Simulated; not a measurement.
# Amorphous Si (234 atoms): from LDA to hybrid functionals

Wanted: a ladder of functionals for amorphous Si (234 atoms) at one geometry.

Method: Kohn-Sham DFT, PBE, PAW (set soft_2), plane waves.

**What experiment says.** Si-Si coordination number quoted from the high-resolution X-ray diffraction study of Laaziri et al (as quoted in “Relationship between diffraction peak, network topology, and amorphous-forming ability in silicon and silica”, 2021, PMC8590056): number of Si about Si 3.9.

## (1) The structure

The cell holds 234 atoms: 234 Si. Cell: a = 16.902 Å, b = 16.902 Å, c = 16.902 Å, α = 90.0°, β = 90.0°, γ = 90.0°. 234 atoms (234 Si) placed at random at 2.26 g/cm³, melted at 2500 K for 10 ps at fixed volume with the Stillinger-Weber potential (Stillinger and Weber, Phys. Rev. B 31, 5262 (1985)). Quenched from 2100 K to 100 K at 200 K/ps and fixed volume, held 5 ps, then minimised at fixed cell.

Before any run, some limits are plain. The quench rate of 200 K/ps is orders of magnitude faster than experiment, which tends to freeze in extra defects. The starting topology of bonds comes from the classical model, and needn't be the one that DFT or experiment would give. Only the Γ point is sampled, in a cell whose shortest periodic width is 17 Å.

## (2) Plane-wave single point

This run is the reference for what follows, at a cutoff of 420 eV.

Contents of input.yaml:

```yaml
crystal:
  lattice:
    - [16.9022, 0.0, 0.0]
    - [0.0, 16.9022, 0.0]
    - [0.0, 0.0, 16.9022]
  atoms:
    - { symbol: Si, position: [0.55786, 0.04612, 0.34104] }
    - { symbol: Si, position: [0.83184, 0.47514, 0.62929] }
    - { symbol: Si, position: [0.34771, 0.6923, 0.92299] }
    - { symbol: Si, position: [0.44769, 0.49772, 0.08159] }
    - { symbol: Si, position: [0.65228, 0.98589, 0.96529] }
    - { symbol: Si, position: [0.21641, 0.88329, 0.78697] }
    - { symbol: Si, position: [0.48614, 0.07319, 0.9163] }
    - { symbol: Si, position: [0.27782, 0.61991, 0.55705] }
    - { symbol: Si, position: [0.21029, 0.66894, 0.89416] }
    - { symbol: Si, position: [0.49395, 0.74409, 0.03973] }
    - { symbol: Si, position: [0.79968, 0.07188, 0.11514] }
    - { symbol: Si, position: [0.70986, 0.35483, 0.33455] }
    - { symbol: Si, position: [0.20401, 0.48686, 0.77319] }
    - { symbol: Si, position: [0.7282, 0.46097, 0.92572] }
    - { symbol: Si, position: [0.7607, 0.4505, 0.50654] }
    - { symbol: Si, position: [0.06793, 0.88843, 0.96987] }
    - { symbol: Si, position: [0.42878, 0.88808, 0.50869] }
    - { symbol: Si, position: [0.40059, 0.93104, 0.37007] }
    - { symbol: Si, position: [0.64013, 0.55899, 0.99957] }
    - { symbol: Si, position: [0.4158, 0.73502, 0.68097] }
    - { symbol: Si, position: [0.44834, 0.51915, 0.81156] }
    - { symbol: Si, position: [0.93367, 0.58634, 0.35796] }
    - { symbol: Si, position: [0.86104, 0.2909, 0.99429] }
    - { symbol: Si, position: [0.62455, 0.00426, 0.63764] }
    - { symbol: Si, position: [0.3881, 0.37699, 0.42848] }
    - { symbol: Si, position: [0.72267, 0.89409, 0.44711] }
    - { symbol: Si, position: [0.58364, 0.14276, 0.10512] }
    - { symbol: Si, position: [0.07146, 0.73963, 0.44156] }
    - { symbol: Si, position: [0.10754, 0.4219, 0.8545] }
    - { symbol: Si, position: [0.65716, 0.59451, 0.74421] }
    - { symbol: Si, position: [0.7085, 0.87928, 0.28997] }
    - { symbol: Si, position: [0.60976, 0.80869, 0.77603] }
    [... 196 atom lines left out ...]
    - { symbol: Si, position: [0.78736, 0.17287, 0.65268] }
    - { symbol: Si, position: [0.58338, 0.03627, 0.19895] }
    - { symbol: Si, position: [0.21064, 0.8005, 0.10414] }
    - { symbol: Si, position: [0.239, 0.8479, 0.64743] }
    - { symbol: Si, position: [0.14565, 0.09569, 0.71351] }
    - { symbol: Si, position: [0.80862, 0.69124, 0.12389] }
kpoints:
  mp_grid: { grid: [1, 1, 1] }
hamiltonian:
  xc: pbe
scf:
  occupations: { method: gaussian, width: 0.05 }
output:
  forces: true
  stress: true
  populations: true
  dos:
    method: { smearing: { sigma: 0.08 } }
    de: 0.1
    projected: { site_lists: { Si: [Si] } }
  eigenvalues: true
  write_density: true
  write_potential: true
  volumetric_format: npy
```

Command:

```
$ dft run input.yaml --threads 8 --pin off --max-ram 15872MiB --backend cpu --events-out ev --progress --plain --runs-dir out
```

Numbers of over 12 decimals in the logs are rounded to 6 here.

The program printed:

```text
Engine: dft, aarch64-unknown-linux-gnu
Pseudopotentials: kind: paw
Pseudopotential: Si, paw, valence charge 4, recommended cutoff 420 eV (normal), Si.paw
[... 5 lines on functional and potentials left out ...]
Crystal: 234 atoms, lattice volume = 4828.694 Å³
Basis set: ecut = 420 eV, 94341 PW (Γ), exchange–correlation on 240×240×240 points (8 copies of the dense FFT grid, shifted against one another)
Bands: 702, of which v1, the nominal top of the filled ones, is band 468 counted from 1 (467 counted from 0)
Symmetry: 1 space group operations
Space group: P1 (ITA 1), of the structure as read, at distance tolerance 1.7e-4 Å
k-points: 1
[... 3 lines on functional and potentials left out ...]
Initial density: superposition of atomic densities (neutral atoms: chi_scale 0, normalization atom), corrected by the library's trained network
Initial wavefunctions: pseudopotential atomic-orbital guess
Functional: x = pbe(κ = 0.804, μ = 0.219515), c = pbe(β = 0.066725)
SCF iter   1: F=—  HF=-148697.433978 eV  |F-HF|=—  |Δ(HF+E_count)|=         —  Δρ=3.18e-3  dr2=1.43e0  ethr=1.77e-3  ⟨swp⟩=6.0  Hψ=3272  notcnv=0  defer=102
preconditioner: auto → Kerker (q_TF=auto, 2.076 Å⁻¹)  [metal: Δε(μ)=0.033 eV  Ē_g=7.278 eV  σ=0.050 eV  W_gap=0.36  n_scr=738 (ndim 8)  ℏωp=16.3 eV  f_vac=0.002  D(μ)=70.09/eV (n_scr^D=364)]
SCF iter   2: F=—  HF=-148697.316679 eV  |F-HF|=—  |Δ(HF+E_count)|=   1.17e-1  Δρ=1.80e-3  dr2=4.28e-1  ethr=1.53e-4  ⟨swp⟩=1.0  Hψ=808  notcnv=0  defer=128
SCF iter   3: F=—  HF=-148697.271488 eV  |F-HF|=—  |Δ(HF+E_count)|=   4.52e-2  Δρ=3.05e-4  dr2=1.24e-2  ethr=4.57e-5  ⟨swp⟩=3.0  Hψ=1063  notcnv=0  defer=128
SCF iter   4: F=—  HF=-148697.273346 eV  |F-HF|=—  |Δ(HF+E_count)|=   1.86e-3  Δρ=1.05e-4  dr2=2.70e-3  ethr=1.33e-6  ⟨swp⟩=3.0  Hψ=970  notcnv=0  defer=128
SCF iter   5: F=—  HF=-148697.274152 eV  |F-HF|=—  |Δ(HF+E_count)|=   8.07e-4  Δρ=4.40e-5  dr2=5.61e-4  ethr=2.88e-7  ⟨swp⟩=2.0  Hψ=724  notcnv=0  defer=128
SCF iter   6: F=—  HF=-148697.274431 eV  |F-HF|=—  |Δ(HF+E_count)|=   2.78e-4  Δρ=1.84e-5  dr2=1.02e-4  ethr=6.00e-8  ⟨swp⟩=2.0  Hψ=724  notcnv=0  defer=128
SCF iter   7: F=—  HF=-148697.274491 eV  |F-HF|=—  |Δ(HF+E_count)|=   6.03e-5  Δρ=8.10e-6  dr2=2.18e-5  ethr=1.09e-8  ⟨swp⟩=2.0  Hψ=935  notcnv=0  defer=128
SCF iter   8: F=—  HF=-148697.274404 eV  |F-HF|=—  |Δ(HF+E_count)|=   8.71e-5  Δρ=3.81e-6  dr2=3.10e-6  ethr=2.33e-9  ⟨swp⟩=2.0  Hψ=1155  notcnv=0  defer=210
SCF iter   9: F=—  HF=-148697.274405 eV  |F-HF|=—  |Δ(HF+E_count)|=   9.89e-7  Δρ=1.39e-6  dr2=5.38e-7  ethr=3.31e-10  ⟨swp⟩=2.0  Hψ=740  notcnv=0  defer=210
SCF iter  10: F=-148697.274405 eV  HF=-148697.274405 eV  |F-HF|=7.07e-9  |Δ(HF+E_count)|=   1.79e-7  Δρ=6.41e-7  dr2=8.41e-8  ethr=1.07e-11  ⟨swp⟩=20.0  Hψ=6177  notcnv=0
SCF 1 converged in 10 iterations: F = -148697.274405 eV  dr2 = 8.41e-8
  greatest PAW one-centre occupation: 0.702 electrons in one spin orbital (limit 2), on the Si atom at site 157 (counted from 0), in its partial waves of l = 0
SCF converged after 10 iterations
Free energy (F): -148697.274405 eV
Harris-Foulkes:  -148697.274405 eV  (|F-HF|=7.07e-9)
Internal energy: -148697.169215 eV  (E = F + TS)
E sigma→0 (E₀):  -148697.221810 eV
Entropy (-TS):   -0.105190 eV (-0.450 meV/atom)
Fermi energy:    6.173927 eV
--- Per-component energies (eV) ---
  E_band       = 1013.864311
  E_kinetic    = 9124.658727
  E_local      = -7126.982865  (includes V_loc(G=0)·N_el)
  E_nonlocal   = 5975.616992
  E_hartree    = 2165.473497
  E_xc         = -12798.118023
  E_vxc        = -10782.113317  (∫ρ·V_xc dr)
  E_paw        = -119911.764971  (= ΣΔE_a)
  E_vpaw       = -508.262066  (= ΣTr[D̂ρ^β])
  E_aug_tail   = 0.001547  (compensation charges beyond the density's cutoff)
  E_ewald      = -26126.054119
  E_smearing   = -0.105190  (= −TS)
  E_closure    = 0.000000  (closes the sum)
  Σ components = -148697.274405   (vs F -148697.274405, Δ=0.00e0)
--- Forces (eV/Å), atoms counted from 1 ---
  atom   1  Si     0.19824032    -0.19654936    -0.20264761
  atom   2  Si     0.06249007     0.25404379    -0.05527124
  atom   3  Si    -0.12894278    -0.27900170     0.29910295
  atom   4  Si     0.00744182     0.27522165     0.04618135
  atom   5  Si     0.53199761    -0.31432362     0.28888857
  atom   6  Si    -0.12850570     0.04483884    -0.09214119
  atom   7  Si    -0.10024403     0.01003669    -0.34177933
  atom   8  Si    -0.57345359    -0.18609789    -0.44697548
  atom   9  Si    -0.50262050     0.59081177     0.12892116
  atom  10  Si     0.65975911    -0.29029891     0.12749713
  atom  11  Si    -0.05283362     0.17177564     0.45526029
  atom  12  Si     0.39061722    -0.16865286    -0.34818336
  atom  13  Si     0.25326694    -0.24034114    -0.38240911
  atom  14  Si    -0.33064770     0.04613028     0.10406782
[...]
atom 233  Si    -0.03462267     0.02610841     0.03304383
  atom 234  Si    -0.15979829    -0.30493069     0.22508518
  max |Σ_I F_I| component: 1.74e-5 eV/Å
--- Stress (GPa, compression-positive) ---
       -3.971121      -0.516985      -0.552850
       -0.516985      -4.209126       0.121507
       -0.552850       0.121507      -5.012574
  P = ⅓ Tr σ = -4.3976 GPa (-43.976 kbar)
--- Band table (eV) ---
  k-point 0: bands = ["-6.0180", "-5.7414", "-5.6157", "-5.5279", [... 686 levels ...], "9.9102", "9.9351", "9.9559", "9.9683", "9.9816", "9.9955", "10.0106", "10.0222", "10.0353", "10.0495", "10.0675", "10.0757"]
--- Löwdin populations: 234 sites ---
  site symbol       q [e]
     0     Si      3.9144
     1     Si      3.9707
     2     Si      3.9026
[...]
233     Si      3.9709
  spilling = 0.012270 (of n_electrons = 936.000000)
```

Elapsed: 99 s, on 8 threads of Arm Neoverse V2, shared host; peak memory 7.5 GiB; 13 min of CPU time.

Reading the cycles: dr2 is the Hartree energy of the density residual (eV), the measure of convergence; HF is the Harris–Foulkes estimate of the energy, which meets the free energy F at convergence.

Numbers from this run:

```
free energy                             : -148697.2744 eV
free energy per atom                    : -635.4584 eV/atom
SCF cycles                              : 10
pressure                                : -4.398 GPa
r.m.s. force component                  : 0.2552 eV/Å
longest force                           : 1.091 eV/Å
Fermi energy                            : 6.174 eV
levels partly filled by over 2 per cent : 7
spilling of the projection              : 0.01227
```

The r.m.s. force component of 0.26 eV/Å and the pressure of -4.4 GPa set the scale for the differences below.

## (3) Functional r2SCAN (500 eV)

The meta-GGA r2SCAN uses the kinetic energy density as well as the density and its gradient. Besides, the cutoff goes from 420 to 500 eV.

This step: Kohn-Sham DFT, r2SCAN, PAW (set soft_2), plane waves.

Changes to input.yaml since step 2:

```diff
@@ -10,3 +10,3 @@
 hamiltonian:
-  xc: pbe
+  xc: r2scan
 scf:
@@ -22,4 +22 @@
   eigenvalues: true
-  write_density: true
-  write_potential: true
-  volumetric_format: npy
```

The program printed:

```text
[...]
Crystal: 234 atoms, lattice volume = 4828.694 Å³
Basis set: ecut = 500 eV, 122465 PW (Γ), exchange–correlation on 500×500×500 points (64 copies of the dense FFT grid, shifted against one another)
Bands: 702, of which v1, the nominal top of the filled ones, is band 468 counted from 1 (467 counted from 0)
Symmetry: 1 space group operations
[...]
k-points: 1
[...]
SCF iter   1: F=—  HF=-149439.184201 eV  |F-HF|=—  |Δ(HF+E_count)|=         —  Δρ=5.08e-3  dr2=2.15e0  dr2_τ=9.05e-1  ethr=1.77e-3  ⟨swp⟩=6.0  Hψ=3251  notcnv=0  defer=105
[...]
SCF iter   9: F=—  HF=-149440.745623 eV  |F-HF|=—  |Δ(HF+E_count)|=   7.37e-8  Δρ=8.16e-7  dr2=2.30e-7  dr2_τ=4.40e-10  ethr=1.49e-10  ⟨swp⟩=3.0  Hψ=1002  notcnv=0  defer=211
SCF iter  10: F=-149440.745623 eV  HF=-149440.745623 eV  |F-HF|=1.39e-8  |Δ(HF+E_count)|=   2.05e-8  Δρ=3.12e-7  dr2=3.15e-8  dr2_τ=8.41e-11  ethr=1.07e-11  ⟨swp⟩=17.0  Hψ=4128  notcnv=0
SCF 1 converged in 10 iterations: F = -149440.745623 eV  dr2 = 3.15e-8
[...]
SCF converged after 10 iterations
Free energy (F): -149440.745623 eV
[...]
Internal energy: -149440.650469 eV  (E = F + TS)
E sigma→0 (E₀):  -149440.698046 eV
Entropy (-TS):   -0.095154 eV (-0.407 meV/atom)
Fermi energy:    6.204386 eV
[...]
Σ components = -149440.745623   (vs F -149440.745623, Δ=0.00e0)
--- Forces (eV/Å), atoms counted from 1 ---
  atom   1  Si     0.30141839    -0.22341493    -0.22321587
  atom   2  Si     0.09492599     0.24413487    -0.03931755
  atom   3  Si    -0.22660809    -0.27321917     0.28003360
  atom   4  Si     0.06929146     0.19458380     0.07917606
[...]
atom 234  Si    -0.18938276    -0.32835040     0.30414192
  max |Σ_I F_I| component: 2.82e-5 eV/Å
--- Stress (GPa, compression-positive) ---
       -5.074879      -0.654476      -0.648839
       -0.654476      -5.384969       0.169004
       -0.648839       0.169004      -6.295763
  P = ⅓ Tr σ = -5.5852 GPa (-55.852 kbar)
--- Band table (eV) ---
[...]
--- Löwdin populations: 234 sites ---
  site symbol       q [e]
     0     Si      3.9108
     1     Si      3.9714
     2     Si      3.8982
[...]
233     Si      3.9703
  spilling = 0.012774 (of n_electrons = 936.000000)
```

The job ended after 3 min (8 threads; peak memory 14 GiB).

The program notes that it cut back its work space to fit the memory limit.

Forces differ from the reference by 71 meV/Å r.m.s., 28 % of their size; the pressure by -1.2 GPa. It took 3 min and 10 cycles; the reference's time can't be set against it, since the two runs asked for unlike analyses.

## (4) Functional LDA

LDA has no gradient correction and tends to overbind.

This step: Kohn-Sham DFT, LDA, PAW (set soft_2), plane waves.

Changes to input.yaml since step 3:

```diff
@@ -10,3 +10,3 @@
 hamiltonian:
-  xc: r2scan
+  xc: lda
 scf:
```

The program printed:

```text
[...]
Crystal: 234 atoms, lattice volume = 4828.694 Å³
Basis set: ecut = 420 eV, 94341 PW (Γ)
Bands: 702, of which v1, the nominal top of the filled ones, is band 468 counted from 1 (467 counted from 0)
Symmetry: 1 space group operations
[...]
k-points: 1
[...]
SCF iter   1: F=—  HF=-142340.628625 eV  |F-HF|=—  |Δ(HF+E_count)|=         —  Δρ=4.69e-3  dr2=1.79e0  ethr=1.77e-3  ⟨swp⟩=6.0  Hψ=3272  notcnv=0  defer=102
[...]
SCF iter   9: F=—  HF=-142340.273344 eV  |F-HF|=—  |Δ(HF+E_count)|=   6.50e-8  Δρ=9.58e-7  dr2=3.90e-7  ethr=1.85e-10  ⟨swp⟩=3.0  Hψ=970  notcnv=0  defer=210
SCF iter  10: F=-142340.273344 eV  HF=-142340.273344 eV  |F-HF|=3.11e-8  |Δ(HF+E_count)|=   2.97e-9  Δρ=4.03e-7  dr2=5.48e-8  ethr=1.07e-11  ⟨swp⟩=15.0  Hψ=4113  notcnv=0
SCF 1 converged in 10 iterations: F = -142340.273344 eV  dr2 = 5.48e-8
[...]
SCF converged after 10 iterations
Free energy (F): -142340.273344 eV
[...]
Internal energy: -142340.165592 eV  (E = F + TS)
E sigma→0 (E₀):  -142340.219468 eV
Entropy (-TS):   -0.107752 eV (-0.460 meV/atom)
Fermi energy:    5.958216 eV
[...]
Σ components = -142340.273344   (vs F -142340.273344, Δ=0.00e0)
--- Forces (eV/Å), atoms counted from 1 ---
  atom   1  Si     0.19165680    -0.18210809    -0.20343056
  atom   2  Si     0.07110645     0.22589468    -0.01355686
  atom   3  Si    -0.13912439    -0.25260615     0.31913493
  atom   4  Si     0.02965267     0.27960714     0.04906777
[...]
atom 234  Si    -0.17496798    -0.26089292     0.20483835
  max |Σ_I F_I| component: 1.25e-4 eV/Å
--- Stress (GPa, compression-positive) ---
       -6.885439      -0.491429      -0.548253
       -0.491429      -7.101859       0.126175
       -0.548253       0.126175      -7.879681
  P = ⅓ Tr σ = -7.2890 GPa (-72.890 kbar)
--- Band table (eV) ---
[...]
--- Löwdin populations: 234 sites ---
  site symbol       q [e]
     0     Si      3.9167
     1     Si      3.9718
     2     Si      3.9053
[...]
233     Si      3.9728
  spilling = 0.011950 (of n_electrons = 936.000000)
```

The job ended after 93 s (8 threads; peak memory 7 GiB; 12 min of CPU time).

Forces differ from the reference by 26 meV/Å r.m.s., 10 % of their size; the pressure by -2.9 GPa.

[end of part 1 of 2]

[Logs are printed without paths, hosts, clocks, repeated set-up lines and the standing remarks that a program may print on its own settings, such as how far it seeks lower states.]

[Hosts, paths, dates, database ids (printed as entryN), source tags and the programs' standing remarks are cut or masked in the printed files.]
